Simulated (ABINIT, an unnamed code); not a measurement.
# Quasiparticle gap of KI (Pm-3m) in ABINIT, part 3 of 3

Aim: the G0W0 gap of KI (Pm-3m) on LDA, step by step.

ABINIT 10.8.3.22 (patched build); LDA and many-body steps on it, plane waves. Known limits of the many-body steps: not at the basis limit; no spin-orbit coupling; coarse k mesh.

So far. Step 4 (Empty states on the mesh, 2×2×2 mesh, 148 bands): On this mesh the gap is 2.984 eV. Step 5 (Screening, 2×2×2 mesh, 136 bands, screening to 176.9 eV): Local fields lower ε∞ by 17 %. On a Γ-centred mesh this coarse the value itself is usually too large, while a short band sum pulls it down.

## Step 6: Self-energy, 2×2×2 mesh, 136 bands, screening to 176.9 eV

The self-energy is evaluated for the states that the input lists, and the levels follow from it, in one-shot runs by the linearised quasiparticle equation.

This step: G0W0 on LDA, plane waves, norm-conserving pseudopotentials.

The input, run.abi:

```
acell 3*1.0 Angstrom
rprim 
  4.291196660000 0.000000000000 0.000000000000
  0.000000000000 4.291196660000 0.000000000000
  0.000000000000 0.000000000000 4.291196660000
ntypat 2
znucl 19 53
natom 2
typat 1 2
xred 
  0.000000000000 0.000000000000 0.000000000000
  0.500000000000 0.500000000000 0.500000000000
pp_dirpath "pseudos"
pseudos "K.upf, I.upf"
ecut 32
ngkpt 2 2 2
nshiftk 1
shiftk 0 0 0
kptopt 1
chksymbreak 0
istwfk *1
occopt 1
irdwfk 1
optdriver 4
nband 136
gwcalctyp 0
ecutsigx 32
symsigma 1
nkptgw 2
kptgw 
  0.5000000000 0.5000000000 0.0000000000
  0.0000000000 0.0000000000 0.0000000000
bdgw 
  6 10
  6 11
ecuteps 6.5
irdscr 1
ppmodel 1
indata_prefix "in"
outdata_prefix "out"
tmpdata_prefix "tmp"
```

Started as:

```
> abinit run.abi > log
```

Numbers of over 12 decimals in the logs are rounded to 6 here.

The log of the run:

```text
.Version 10.8.3.22 of ABINIT. v10.8.2 released Aug 2026.

 Symmetries : space group Pm -3 m (#221); Bravais cP (primitive cubic)
[... echo of the input left out ...]
== DATASET  1 ==================================================================
-   mpi_nproc: 1, omp_nthreads: -1 (-1 if OMP is not activated)

--- !DatasetInfo
iteration_state: {dtset: 1, }
dimensions: {natom: 2, nkpt: 4, mband: 136, nsppol: 1, nspinor: 1, nspden: 1, mpw: 4636, }
cutoff_energies: {ecut:  32.0, pawecutdg:  -1.0, }
electrons: {nelect:   1.60000000E+01, charge:   0.00000000E+00, occopt:   1.00000000E+00, tsmear:   1.00000000E-02, }

 SIGMA: Calculation of the GW corrections

 Based on a program developped by R.W. Godby, V. Olevano, G. Onida, and L. Reining.
 Incorporated in ABINIT by V. Olevano, G.-M. Rignanese, and M. Torrent.
.Using double precision arithmetic ; gwpc =  8

[... cell and pseudopotentials left out ...]
--------------------------------------------------------------------------------

 ==== K-mesh for the wavefunctions ====
 Number of points in the irreducible wedge :     4
[... list of points left out ...]
 Together with 48 symmetry operations and time-reversal symmetry
 yields     8 points in the full Brillouin Zone.

 ==== Q-mesh for screening function ====
 Number of points in the irreducible wedge :     4
[... list of points left out ...]
 Together with 48 symmetry operations and time-reversal symmetry
 yields     8 points in the full Brillouin Zone.

 vcoul_init : cutoff-mode = AUXILIARY_FUNCTION
 q-points for optical limit:   1
     1)      0.000010    0.000020    0.000030
 setmesh: FFT mesh size selected  =    45x   45x   45
          total number of points  =        91125

 Number of electrons calculated from density =   16.0000; Expected =   16.0000
 average of density, n =  0.030005
 r_s =    1.9964
 omega_plasma =   16.7090 [eV]

 === KS Band Gaps ===
  >>>> For spin  1
   Minimum direct gap =   3.3522 [eV], located at k-point      :   0.0000  0.0000  0.0000
   Fundamental gap    =   2.9838 [eV], Top of valence bands at :   0.5000  0.5000  0.0000
                                       Bottom of conduction at :   0.0000  0.0000  0.0000
 SIGMA fundamental parameters:
 PLASMON POLE MODEL  1
 number of plane-waves for SigmaX                 4625
 number of plane-waves for SigmaC and W            437
 number of plane-waves for wavefunctions          4625
 number of bands                                   136
 number of independent spin polarizations            1
 number of spinorial components                      1
 number of k-points in IBZ                           4
 number of q-points in IBZ                           4
 number of symmetry operations                      48
 number of k-points in BZ                            8
 number of q-points in BZ                            8
 number of frequencies for dSigma/dE                 9
 frequency step for dSigma/dE [eV]                0.25
 number of omega for Sigma on real axis              0
 max omega for Sigma on real axis  [eV]           0.00
 zcut for avoiding poles [eV]                     0.10

 EPSILON^-1 parameters (SCR file):
 dimension of the eps^-1 matrix on file            437
 dimension of the eps^-1 matrix used               437
 number of plane-waves for wavefunctions          4625
 number of bands                                   136
 number of q-points in IBZ                           4
 number of frequencies                               2
 number of real frequencies                          1
 number of imag frequencies                          1

 matrix elements of self-energy operator (all in [eV])

 Perturbative Calculation

--- !SelfEnergy_ee
iteration_state: {dtset: 1, }
kpoint     : [   0.500,    0.500,    0.000, ]
spin       : 1
KS_gap     :    3.663
QP_gap     :    5.724
Delta_QP_KS:    2.061
data: !SigmaeeData |
     Band     E0 <VxcDFT>   SigX SigC(E0)      Z dSigC/dE  Sig(E)    E-E0       E
        6  -0.429 -10.326 -13.514   1.641   0.846  -0.182 -11.634  -1.308  -1.737
        7  -0.429 -10.326 -13.514   1.641   0.846  -0.182 -11.634  -1.308  -1.737
        8   1.313 -11.349 -14.380   1.600   0.801  -0.249 -12.494  -1.146   0.167
        9   4.976  -7.412  -3.047  -3.264   0.831  -0.203  -6.496   0.916   5.891
       10   6.804  -8.569  -3.617  -3.414   0.828  -0.207  -7.295   1.274   8.077

--- !SelfEnergy_ee
iteration_state: {dtset: 1, }
kpoint     : [   0.000,    0.000,    0.000, ]
spin       : 1
KS_gap     :    3.352
QP_gap     :    5.455
Delta_QP_KS:    2.103
data: !SigmaeeData |
     Band     E0 <VxcDFT>   SigX SigC(E0)      Z dSigC/dE  Sig(E)    E-E0       E
        6   0.944 -11.106 -14.169   1.603   0.800  -0.249 -12.274  -1.168  -0.224
        7   0.944 -11.106 -14.169   1.603   0.800  -0.249 -12.274  -1.168  -0.224
        8   0.944 -11.106 -14.169   1.603   0.800  -0.249 -12.274  -1.168  -0.224
        9   4.297  -7.545  -3.043  -3.379   0.832  -0.203  -6.611   0.934   5.231
       10   5.876  -7.801  -3.166  -3.310   0.831  -0.204  -6.701   1.100   6.976
       11   5.876  -7.801  -3.166  -3.310   0.831  -0.204  -6.701   1.100   6.976

== END DATASET(S) ==============================================================
================================================================================

 -outvars: echo values of variables after computation  --------
           etotal      0.0000000000E+00
            nband         136
             nkpt           4
          spgroup         221
 [... the other variables as echoed above ...]

 Calculation completed.
```

This step gave:

| Property | Result |
| --- | --- |
| G0W0 gap on the points computed | 5.064 eV |
| starting gap on the mesh | 2.984 eV |
| k of the valence top | 0.5, 0.5, 0 |
| k of the conduction bottom | 0, 0, 0 |
| Z at the valence top | 0.801 |
| Z at the conduction bottom | 0.832 |
| least direct G0W0 gap on the computed points | 5.455 eV |

The gap on the mesh goes from 2.98 eV to 5.06 eV, a correction of +2.08 eV.

Limits: finite bands, cutoff and mesh; no spin-orbit coupling; coarse k mesh. v1 is the top filled band, c1 the lowest empty one. The levels before and after the correction (eV, zero at the valence-band top of each column):

```csv
,conduction bottom,valence top
Kohn-Sham,2.98,0.00
G0W0,5.06,0.00
```

```csv
,level,energy (eV)
Kohn-Sham,(0.5 0.5 0) v3-v2,-1.742
Kohn-Sham,(0.5 0.5 0) v1,0.000
Kohn-Sham,(0.5 0.5 0) c1,3.663
Kohn-Sham,(0.5 0.5 0) c2,5.491
Kohn-Sham,Γ v3-v1,-0.368
Kohn-Sham,Γ c1,2.984
Kohn-Sham,Γ c2-c3,4.563
G0W0,(0.5 0.5 0) v3-v2,-1.904
G0W0,(0.5 0.5 0) v1,0.000
G0W0,(0.5 0.5 0) c1,5.724
G0W0,(0.5 0.5 0) c2,7.910
G0W0,Γ v3-v1,-0.391
G0W0,Γ c1,5.064
G0W0,Γ c2-c3,6.809
```

## Step 8: Summary of results

- LDA gap: 2.98 eV, indirect
- G0W0 gap on the mesh: 5.06 eV
- GW settings: 2×2×2 mesh, 136 bands, screening to 176.9 eV, Godby-Needs plasmon pole
- known limits: not at the basis limit; no spin-orbit coupling; coarse k mesh

In words: G0W0 moves the gap on the mesh from 2.98 eV to 5.06 eV (+2.08 eV), with Z of 0.80 and 0.83 at the edges. Local fields lower the RPA ε∞ on this mesh from 5.47 to 4.54; a Γ-centred mesh this coarse tends to raise both, most where the direct gap is narrow, while a short band sum lowers them. Only 2 of the mesh's irreducible points were corrected, so a valley elsewhere could overtake. Bands and cutoff are finite, so the gap is not at the basis limit. The miss can reach some tenths of an eV and take either sign; the mesh is an error of its own. In the G0W0 run levels were corrected at 2 k points alone, so a gap called «on the mesh» is the least over those, and an edge elsewhere would be missed. The 2×2×2 mesh is coarse for this cell, which bears on the long-range parts of exchange and screening. The many-body steps are scalar-relativistic: spin-orbit coupling is not in them.

[Paths, hosts, dates, memory and timing lines, banners, echoed tables and standing remarks are left out of the program output.]

[Logs are printed without paths, hosts, clocks, repeated set-up lines and the standing remarks that a program may print on its own settings, such as how far it seeks lower states.]

[Runs of the session that timed out or met a known fault of the program may be left out.]

[Hosts, paths, dates, database ids (printed as entryN), source tags and the programs' standing remarks are cut or masked in the printed files.]

[G0W0 gaps are taken among the corrected bands and points alone; a level outside them can change the order at an edge.]

[Where the unnamed code stands beside ABINIT at settings called matched, ABINIT's density can come from a denser mesh and the files from another edition; pairs whose starting gaps differed by over 0.03 eV were left out, so agreement reads better than it is.]
